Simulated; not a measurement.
**Moving the knobs of a GW run on ZnSnN2 (Pna2_1)**

A base run on ZnSnN2 (Pna2_1), then changed inputs.

Method: G0W0 on PBE, plane waves, PAW; PAW set soft_1.

In doubt: masses and optical values from hybrid runs of this build are listed as unsure (step 3), which bears on the screening that GW takes from such a start.

## Step 1: Starting point

Symmetry: Pna2_1, No. 33, orthorhombic system. Conventional cell: a = 5.854 Å, b = 6.737 Å, c = 5.481 Å, α = 90.00°, β = 90.00°, γ = 90.00°. Nearest to Zn lie 4 N at 2.05 to 2.07 Å. Nearest to Sn lie 4 N at 2.06 to 2.08 Å. Nearest to N lie 2 Zn at 2.05 to 2.07 Å and 2 Sn at 2.07 to 2.08 Å. Nearest to N lie 2 Zn at 2.05 Å and 2 Sn at 2.06 to 2.07 Å. Farther neighbours and most contacts between anions are not listed.

As a file:

```
Zn Sn N
1.0
     5.85427    0.00000    0.00000
     0.00000    6.73745    0.00000
     0.00000    0.00000    5.48058
Zn Sn N
4 4 8
Cartesian
  3.4134 5.8949 5.4741
  2.4409 0.8426 2.7338
  5.3680 2.5262 2.7338
  0.4863 4.2113 5.4741
  3.4447 2.5270 5.4766
  2.4096 4.2105 2.7363
  5.3368 5.8957 2.7363
  0.5175 0.8418 5.4766
  3.4095 2.5223 2.0736
  2.4448 4.2152 4.8139
  5.3719 5.8910 4.8139
  0.4824 0.8464 2.0736
  3.3938 5.9006 2.0473
  2.4605 0.8369 4.7876
  5.3876 2.5318 4.7876
  0.4667 4.2056 2.0473
```

The cell and positions are those that the Materials Project relaxed with its own functionals (PBE, PBE+U or r2SCAN), kept fixed.

## Step 2: The base run: 2×2×2 mesh, 505 empty bands, screening to 102 eV, PAW set soft_1 files

Now the one-shot GW correction: screening in the RPA, then the self-energy of the levels asked for. This step takes PAW set soft_1 files.

The input, input.yaml:

```yaml
crystal:
  lattice:
    - [5.8542731, 0.0, 0.0]
    - [0.0, 6.7374542, 0.0]
    - [0.0, 0.0, 5.48058331]
  atoms:
    - { symbol: Zn, position: [0.58306262, 0.87494525, 0.99881237] }
    - { symbol: Zn, position: [0.41693738, 0.12505475, 0.49881237] }
    - { symbol: Zn, position: [0.91693738, 0.37494525, 0.49881237] }
    - { symbol: Zn, position: [0.08306262, 0.62505475, 0.99881237] }
    - { symbol: Sn, position: [0.58840042, 0.37506264, 0.9992746] }
    - { symbol: Sn, position: [0.41159958, 0.62493736, 0.4992746] }
    - { symbol: Sn, position: [0.91159958, 0.87506264, 0.4992746] }
    - { symbol: Sn, position: [0.08840042, 0.12493736, 0.9992746] }
    - { symbol: "N", position: [0.58239595, 0.37436694, 0.37835473] }
    - { symbol: "N", position: [0.41760405, 0.62563306, 0.87835473] }
    - { symbol: "N", position: [0.91760405, 0.87436694, 0.87835473] }
    - { symbol: "N", position: [0.08239595, 0.12563306, 0.37835473] }
    - { symbol: "N", position: [0.57971582, 0.87578583, 0.37355931] }
    - { symbol: "N", position: [0.42028418, 0.12421417, 0.87355931] }
    - { symbol: "N", position: [0.92028418, 0.37578583, 0.87355931] }
    - { symbol: "N", position: [0.07971582, 0.62421417, 0.37355931] }
kpoints:
  mp_grid: { grid: [2, 2, 2] }
hamiltonian:
  xc: pbe
  pseudopotentials: { kind: paw, paw: { folder: soft_1 } }
scf:
  occupations: { method: fixed }
gw:
  n_empty_bands: 505
  ecut_chi: 102
  qp_bands: [v4, c4]
  qp_kpoints: band_edges
  screening: { model: contour_deformation }
```

Run with:

```bash
$ dft run input.yaml --threads 2 --pin off --max-ram 92160MiB --backend cuda --events-out ev --progress --plain --runs-dir out --devices 1 --max-vram 13GiB
```

Numbers of over 12 decimals in the logs are rounded to 6 here.

Output:

```text
GPUs: using 1 of 1 available (devices: 1).
Engine: dft, x86_64-unknown-linux-gnu
Pseudopotentials: kind: paw
Pseudopotential: Zn, paw, valence charge 12, recommended cutoff 420 eV (normal), soft_1/Zn.paw
Pseudopotential: Sn, paw, valence charge 14, recommended cutoff 420 eV (normal), soft_1/Sn.paw
Pseudopotential: N, paw, valence charge 5, recommended cutoff 420 eV (normal), soft_1/N.paw
Functional definition: PBE
  parameter kappa = 0.804
  parameter beta = 0.066725
  exchange = pbe_x(kappa = kappa, mu = beta*pi^2/3)
  correlation = pbe_c(beta = beta)
device memory: the entry about to start is reckoned to put 3.0 GiB on a device that reports 45.2 GiB free (of which the cap on the GPU budget leaves the run 13.0 GiB)
GPU FFT provider: cuFFT
GPU libraries: cuBLAS 13.8.2, cuFFT 12.4.0, cuSOLVER 12.3.4
Crystal: 16 atoms, lattice volume = 216.170 Å³
Basis set: ecut = 420 eV, 4231 PW (Γ)
Bands: 88, of which v1, the nominal top of the filled ones, is band 72 counted from 1 (71 counted from 0)
Symmetry: 4 space group operations
Space group: Pna21 (ITA 33), of the structure as read, at distance tolerance 6.0e-5 Å
k-points: 8
Non-local potential: Zn, projectors of the file, l = 0: 2, l = 1: 2, l = 2: 3, l = 3: 1
Non-local potential: Sn, projectors of the file, l = 0: 2, l = 1: 2, l = 2: 2, l = 3: 1
Non-local potential: N, projectors of the file, l = 0: 2, l = 1: 2, l = 2: 1
PAW form: soft (Blöchl's): semilocal exchange-correlation on the pseudo side does not see the compensation charge
PAW one-centre angular grid: Zn, 590 points (default); XC on 64 Gauss nodes
PAW one-centre angular grid: Sn, 590 points (default); XC on 64 Gauss nodes
PAW one-centre angular grid: N, 110 points (default); XC on 64 Gauss nodes
Initial density: superposition of atomic densities (chi_scale 0.1, normalization cell, long waves kept (reshape's long-wave potential 0.01 eV rms))
Initial wavefunctions: pseudopotential atomic-orbital guess
GPU buffer pool allocated for 76800 grid points (all kernels)
GPU transforms: local potential and band sums: pruned to the plane-wave sphere, on 40×45×40
Functional: x = pbe(κ = 0.804, μ = 0.219515), c = pbe(β = 0.066725)
SCF iter   1: F=—  HF=-40449.230770 eV  |F-HF|=—  |Δ(HF+E_count)|=         —  Δρ=8.78e-2  dr2=1.99e1  ethr=3.10e-3  ⟨swp⟩=4.5  Hψ=2674  notcnv=0  defer=102
preconditioner: auto → Resta (q_TF=auto, 2.550 Å⁻¹)  ε∞=4.8  [insulator: Δε(μ)=1.084 eV  Ē_g=15.534 eV  n_scr=64 (ndim 8)  ℏωp=30.3 eV  f_vac=0.000  ε∞_Penn≈4.8]
SCF iter   2: F=—  HF=-40444.286905 eV  |F-HF|=—  |Δ(HF+E_count)|=    4.94e0  Δρ=3.27e-2  dr2=1.54e0  ethr=3.10e-3  ⟨swp⟩=3.0  Hψ=1357  notcnv=0  defer=108
[...]
NSCF: frozen V_eff on 8 k-points
G₀W₀ screening: q 1/8
[... further progress lines ...]
SCF converged after 11 iterations
Free energy (F): -40444.011378 eV
Harris-Foulkes:  -40444.011378 eV  (|F-HF|=1.50e-8)
Internal energy: -40444.011378 eV  (E = F + TS)
E sigma→0 (E₀):  -40444.011378 eV
Fermi energy:    9.822222 eV
--- Per-component energies (eV) ---
  E_band       = -0.301119
  E_kinetic    = 2284.990651
  E_local      = -12747.386280  (includes V_loc(G=0)·N_el)
  E_nonlocal   = 4152.567341
  E_hartree    = 5293.082478
  E_xc         = -1287.051217
  E_vxc        = -1121.395819  (∫ρ·V_xc dr)
  E_paw        = -26106.338726  (= ΣΔE_a)
  E_vpaw       = -3155.243435  (= ΣTr[D̂ρ^β])
  E_aug_tail   = 0.007052  (compensation charges beyond the density's cutoff)
  E_ewald      = -12033.882677
  E_smearing   = -0.000000  (= −TS)
  E_closure    = 0.000000  (closes the sum)
  Σ components = -40444.011378   (vs F -40444.011378, Δ=0.00e0)
--- Band table (eV; the first three rows and the last of 8) ---
  k-point 0: bands = [... 68 lower, 9.0420, 9.7442, 9.7837, 9.8222, 10.0184, 12.6149, 13.5027, 14.1126, ... 12 higher]
  k-point 1: bands = [... 68 lower, 9.3442, 9.3442, 9.3767, 9.3767, 12.3662, 12.3662, 13.2092, 13.2092, ... 12 higher]
  k-point 2: bands = [... 68 lower, 9.2434, 9.2434, 9.4091, 9.4091, 12.1356, 12.1356, 14.4273, 14.4273, ... 12 higher]
  k-point 7: bands = [... 68 lower, 8.4765, 8.4765, 8.6666, 8.6666, 13.4884, 13.4884, 13.5177, 13.5177, ... 12 higher]
--- G₀W₀: contour deformation, 8 samples at zero and on the imaginary axis and 1 off it, 8 q-points, 505 empty bands' worth ---
  eigenvalues of the whole cell's RPA ε∞ on this k-mesh (on a slab, of 1 + 4πα/V) = 547.4767, 739.3400, 1176.0836; static W/v taken at q = 0 is 0.001285
  bands read: the sum over 577 bands ends inside a degenerate multiplet in 7 slots, whose members it reads at an even weight; the widest, k=5: bands 577 to 580 (counted from 1) at 1/4 each
  gw.qp_kpoints: band_edges: 8 of 8 stored k-points solved, in 1 pass; an edge of the gap read off the rows below is read off those points alone
    ik  band        ε_KS         Σx   Σc(E_QP)       V_xc       Z   E_QP_lin       E_QP  E_QP is
     0    69      9.0420   -25.6174     4.2612   -20.9907  0.7090     8.6718     8.6766  root
     0    70      9.7442   -25.3072     3.6980   -21.4166  0.7138     9.5498     9.5517  root
     0    71      9.7837   -25.8560     3.7960   -21.8521  0.7139     9.5747     9.5759  root
     0    72      9.8222   -25.7375     3.7305   -21.8120  0.7144     9.6251     9.6272  root
     0    73     10.0184   -11.4887    -3.5385   -15.3160  0.7471    10.3092    10.3073  root
     0    74     12.6149   -10.6754    -4.4587   -15.5838  0.7489    13.0715    13.0646  root
     0    75     13.5027   -11.4241    -4.6362   -16.6426  0.7320    14.0977    14.0850  root
     0    76     14.1126    -9.5136    -4.4783   -14.2288  0.7534    14.3512    14.3495  root
[...]
7    73     13.4884   -11.2254    -4.4944   -16.2111  0.7345    13.9885    13.9796  root
     7    74     13.4884   -11.2254    -4.4944   -16.2111  0.7345    13.9885    13.9796  root
     7    75     13.5177   -11.0193    -4.4546   -15.9415  0.7347    13.9930    13.9853  root
     7    76     13.5177   -11.0193    -4.4546   -15.9415  0.7347    13.9930    13.9853  root
```

Wall time 18 s (1 × NVIDIA H100 80GB HBM3 (shared by 6 runs) with 2 threads of AMD EPYC 7R13 (Zen 3), shared host); peak memory 1.9 GiB.

Reading the cycles: dr2 is the Hartree energy of the density residual (eV), the measure of convergence; HF is the Harris–Foulkes estimate of the energy, which meets the free energy F at convergence.

This step gave:

| Property | Result |
| --- | --- |
| bands summed | 577 |
| RPA ε∞ on this mesh (eigenvalues) | 547.5, 739.3, 1176 |
| plane waves in the screening matrix | 511 |
| q-points in the mesh | 8 |
| G0W0 gap on the mesh | 0.6801 eV |
| k of the valence top | 0, 0, 0 |
| k of the conduction bottom | 0, 0, 0 |
| starting gap on the mesh | 0.1962 eV |
| Z at the valence top | 0.7144 |
| Z at the conduction bottom | 0.7471 |
| least direct G0W0 gap on the computed points | 0.6801 eV |

The gap on the mesh goes from 0.20 eV to 0.68 eV, a correction of +0.48 eV. Between the two edge states, bare exchange in place of the xc potential would open the gap by 7.75 eV, and correlation takes back 7.27 eV.

## Step 3: Variant: starting point

This step: G0W0 on r2SCANh, plane waves, PAW; PAW set soft_1.

Changes to input.yaml since step 2:

```diff
@@ -25,3 +25,3 @@
 hamiltonian:
-  xc: pbe
+  xc: r2scanh
   pseudopotentials: { kind: paw, paw: { folder: soft_1 } }
@@ -30,4 +30,4 @@
 gw:
-  n_empty_bands: 505
-  ecut_chi: 102
+  n_empty_bands: 490
+  ecut_chi: 100
   qp_bands: [v4, c4]
```

Output:

```text
GPUs: using 1 of 1 available (devices: 1).
[...]
davidson cushion auto → on  (no smearing: the cushion is to keep the highest requested band from converging to the state above it; pin scf.eigensolver.cushion to override)
[...]
GPU FFT provider: cuFFT
GPU libraries: cuBLAS 13.8.2, cuFFT 12.4.0, cuSOLVER 12.3.4
Crystal: 16 atoms, lattice volume = 216.170 Å³
Basis set: ecut = 500 eV, 5499 PW (Γ), exchange–correlation on 180×200×160 points (64 copies of the dense FFT grid, shifted against one another)
Bands: 88, of which v1, the nominal top of the filled ones, is band 72 counted from 1 (71 counted from 0)
[... 1 set-up line as in the run before ...]
[...]
k-points: 8
[...]
GPU buffer pool allocated for 90000 grid points (all kernels)
[...]
iter 1 solved again at ethr=1.42e-2 eV; its pass at ethr=1.00e-1 eV (dr2=2.04e1 eV) is discarded
[...]
SCF iter   8: F=-40537.281130 eV  HF=-40537.281137 eV  |F-HF|=7.01e-6  |Δ(HF+E_count)|=   4.86e-5  Δρ=7.25e-5  dr2=1.12e-5  dr2_τ=1.16e-6  ethr=1.35e-7  ⟨swp⟩=3.9  Hψ=2033  notcnv=0
SCF 1 stopped early in 8 iterations: F = -40537.281130 eV  dr2 = 1.12e-5
[...]
GPU FFT provider: cuFFT
GPU libraries: cuBLAS 13.8.2, cuFFT 12.4.0, cuSOLVER 12.3.4
[...]
GPU buffer pool allocated for 90000 grid points (all kernels)
[...]
Frozen-core exchange: fock
[...]
Internal energy: -40533.695710 eV  (E = F + TS)
E sigma→0 (E₀):  -40533.695710 eV
Fermi energy:    9.134685 eV
[...]
--- Band table (eV; the first three rows and the last of 8) ---
  k-point 0: bands = [... 68 lower, 8.2600, 9.0574, 9.0896, 9.1347, 10.3296, 13.1466, 14.0694, 14.5980, ... 4 higher]
  k-point 1: bands = [... 68 lower, 8.6108, 8.6108, 8.6470, 8.6470, 12.8173, 12.8173, 13.6752, 13.6752, ... 4 higher]
  k-point 2: bands = [... 68 lower, 8.5160, 8.5160, 8.6832, 8.6832, 12.5069, 12.5069, 14.8835, 14.8835, ... 4 higher]
  k-point 7: bands = [... 68 lower, 7.6862, 7.6862, 7.8797, 7.8797, 14.0050, 14.0050, 14.0225, 14.0225, ... 4 higher]
  guard bands above this table: 8 of the run's 88 bands. The solve was not asked for them (output.publish_guard_bands: true or output.eigenvalues: true publishes all)
[...]
0    69      8.2600   -25.1394     3.8451   -21.4420  0.7259     8.4068     8.4077  root
     0    70      9.0574   -25.1421     3.4478   -21.9493  0.7296     9.3099     9.3123  root
     0    71      9.0896   -25.4798     3.4738   -22.2594  0.7300     9.3407     9.3431  root
     0    72      9.1347   -25.4148     3.4309   -22.2449  0.7304     9.3932     9.3957  root
     0    73     10.3296   -10.7676    -3.5920   -14.5854  0.7616    10.5575    10.5554  root
     0    74     13.1466   -10.2924    -4.2719   -14.8083  0.7605    13.3932    13.3906  root
     0    75     14.0694   -10.9945    -4.4106   -15.7587  0.7478    14.4288    14.4230  root
     0    76     14.5980    -8.9121    -4.2402   -13.1783  0.7650    14.6239    14.6239  root
[...]
7    73     14.0050   -10.6697    -4.2682   -15.2135  0.7502    14.2840    14.2806  root
     7    74     14.0050   -10.6697    -4.2682   -15.2135  0.7502    14.2840    14.2806  root
     7    75     14.0225   -10.4134    -4.2255   -14.8891  0.7509    14.2754    14.2727  root
     7    76     14.0225   -10.4134    -4.2255   -14.8891  0.7509    14.2754    14.2727  root
[key lines of the parts left out:]
Free energy (F): -40533.695710 eV
```

Run time: 82 s. Hardware: 1 × NVIDIA H100 80GB HBM3 (shared by 6 runs) with 2 threads; peak memory 2.7 GiB; 1.7 min of CPU time.

The G0W0 gap on the mesh is 1.160 eV.

Against the base:

| setting | base | variant |
| --- | --- | --- |
| start | PBE | r2SCANh |
| empty bands | 505 | 490 |
| screening cutoff (eV) | 102 | 100 |

| quantity | variant | base |
| --- | --- | --- |
| starting gap on the mesh | 1.195 | 0.196 |
| G0W0 gap on the mesh | 1.160 | 0.680 |
| least direct G0W0 gap on the computed points | 1.160 | 0.680 |
| Z at the valence top | 0.730 | 0.714 |
| Z at the conduction bottom | 0.762 | 0.747 |

## Step 4: Variant: guard bands

This step: G0W0 on PBE, plane waves, PAW; PAW set soft_1.

Changes to input.yaml since step 3:

```diff
@@ -25,3 +25,3 @@
 hamiltonian:
-  xc: r2scanh
+  xc: pbe
   pseudopotentials: { kind: paw, paw: { folder: soft_1 } }
@@ -30,4 +30,4 @@
 gw:
-  n_empty_bands: 490
-  ecut_chi: 100
+  n_empty_bands: 351
+  ecut_chi: 80
   qp_bands: [v4, c4]
@@ -35 +35,2 @@
   screening: { model: contour_deformation }
+  n_guard_bands: 0
```

Output:

```text
GPUs: using 1 of 1 available (devices: 1).
[...]
GPU FFT provider: cuFFT
GPU libraries: cuBLAS 13.8.2, cuFFT 12.4.0, cuSOLVER 12.3.4
Crystal: 16 atoms, lattice volume = 216.170 Å³
Basis set: ecut = 420 eV, 4231 PW (Γ)
Bands: 88, of which v1, the nominal top of the filled ones, is band 72 counted from 1 (71 counted from 0)
[... 1 set-up line as in the run before ...]
[...]
k-points: 8
[...]
GPU buffer pool allocated for 76800 grid points (all kernels)
[...]
SCF iter   1: F=—  HF=-40449.230770 eV  |F-HF|=—  |Δ(HF+E_count)|=         —  Δρ=8.78e-2  dr2=1.99e1  ethr=3.10e-3  ⟨swp⟩=4.5  Hψ=2674  notcnv=0  defer=102
[...]
SCF iter  11: F=-40444.011378 eV  HF=-40444.011378 eV  |F-HF|=1.50e-8  |Δ(HF+E_count)|=   3.57e-7  Δρ=3.38e-6  dr2=1.88e-8  ethr=6.94e-11  ⟨swp⟩=12.2  Hψ=2995  notcnv=0
SCF 1 converged in 11 iterations: F = -40444.011378 eV  dr2 = 1.88e-8
[...]
G₀W₀ screening: q 1/8
[... further progress lines ...]
SCF converged after 11 iterations
Free energy (F): -40444.011378 eV
[...]
Internal energy: -40444.011378 eV  (E = F + TS)
E sigma→0 (E₀):  -40444.011378 eV
Fermi energy:    9.822222 eV
[...]
--- Band table (eV; the first three rows and the last of 8) ---
  k-point 0: bands = [... 68 lower, 9.0420, 9.7442, 9.7837, 9.8222, 10.0184, 12.6149, 13.5027, 14.1126, ... 12 higher]
  k-point 1: bands = [... 68 lower, 9.3442, 9.3442, 9.3767, 9.3767, 12.3662, 12.3662, 13.2092, 13.2092, ... 12 higher]
  k-point 2: bands = [... 68 lower, 9.2434, 9.2434, 9.4091, 9.4091, 12.1356, 12.1356, 14.4273, 14.4273, ... 12 higher]
  k-point 7: bands = [... 68 lower, 8.4765, 8.4765, 8.6666, 8.6666, 13.4884, 13.4884, 13.5177, 13.5177, ... 12 higher]
[...]
0    69      9.0420   -25.6174     4.3479   -20.9907  0.7110     8.7606     8.7632  root
     0    70      9.7442   -25.3072     3.8044   -21.4166  0.7160     9.6578     9.6581  root
     0    71      9.7837   -25.8560     3.8997   -21.8521  0.7162     9.6792     9.6796  root
     0    72      9.8222   -25.7375     3.8337   -21.8120  0.7167     9.7302     9.7305  root
     0    73     10.0184   -11.4887    -3.4458   -15.3160  0.7495    10.4040    10.4000  root
     0    74     12.6149   -10.6754    -4.3450   -15.5838  0.7504    13.1899    13.1783  root
     0    75     13.5027   -11.4241    -4.5050   -16.6426  0.7339    14.2368    14.2162  root
     0    76     14.1126    -9.5136    -4.3877   -14.2288  0.7543    14.4437    14.4401  root
[...]
7    73     13.4884   -11.2254    -4.3716   -16.2111  0.7362    14.1173    14.1025  root
     7    74     13.4884   -11.2254    -4.3716   -16.2111  0.7362    14.1173    14.1025  root
     7    75     13.5177   -11.0193    -4.3341   -15.9415  0.7364    14.1191    14.1059  root
     7    76     13.5177   -11.0193    -4.3341   -15.9415  0.7364    14.1191    14.1059  root
```

The job ended after 22 s (1 × NVIDIA H100 80GB HBM3 (shared by 6 runs) with 2 threads; peak memory 1.6 GiB; 21 s of CPU time).

The G0W0 gap on the mesh is 0.670 eV.

Against the base:

| setting | base | variant |
| --- | --- | --- |
| empty bands | 505 | 351 |
| screening cutoff (eV) | 102 | 80 |
| n guard bands | - | 0 |

| quantity | variant | base |
| --- | --- | --- |
| starting gap on the mesh | 0.196 | 0.196 |
| G0W0 gap on the mesh | 0.670 | 0.680 |
| least direct G0W0 gap on the computed points | 0.670 | 0.680 |
| Z at the valence top | 0.717 | 0.714 |
| Z at the conduction bottom | 0.749 | 0.747 |

## Step 5: Summary of results

```yaml
base: 0.68 eV, 18 s
starting_point: 1.16 eV, 82 s
guard_bands: 0.67 eV, 22 s
```

Starting point: the gap moves by +0.48 eV and the time by a factor of 4.4 (the plane-wave cutoff goes from 420 to 500 eV). The variant differs from the base in start, empty bands and screening cutoff together, so the change can't be laid to one of them. Guard bands: the gap moves by −0.01 eV. The variant differs from the base in empty bands, screening cutoff and n guard bands together, so the change can't be laid to one of them. All runs here use a coarse mesh and modest cutoffs; they test settings and are not final values. The 2×2×2 mesh is coarse for this cell (its supercell is 11 Å along the shortest edge). The RPA ε∞ on it, from the PBE start, is 547.48, 739.34 and 1176.08; such meshes misread the long-range screening, most where the gap is narrow. On this mesh the RPA ε∞ passes 90, more than nearly any semiconductor shows; a coarse mesh does this where one point with a narrow direct gap carries much weight. The screening is then too strong, and the G0W0 gap should not be taken as the material's. A d shell, filled or nearly so, lies near the gap. One-shot GW converges very slowly in bands there, not always from below, and on a semilocal start the gap tends to come out low; starts rich in exact exchange can overshoot instead. The many-body steps are scalar-relativistic: spin-orbit coupling is not in them.

[Paths, hosts, dates, memory and timing lines, banners, echoed tables and standing remarks are left out of the program output.]

[Logs are printed without paths, hosts, clocks, repeated set-up lines and the standing remarks that a program may print on its own settings, such as how far it seeks lower states.]

[Runs of the session that timed out or met a known fault of the program may be left out.]

[Cells called generated may have been cut or substituted from an entry of the Crystallography Open Database or the Materials Project.]

[Hosts, paths, dates, database ids (printed as entryN), source tags and the programs' standing remarks are cut or masked in the printed files.]
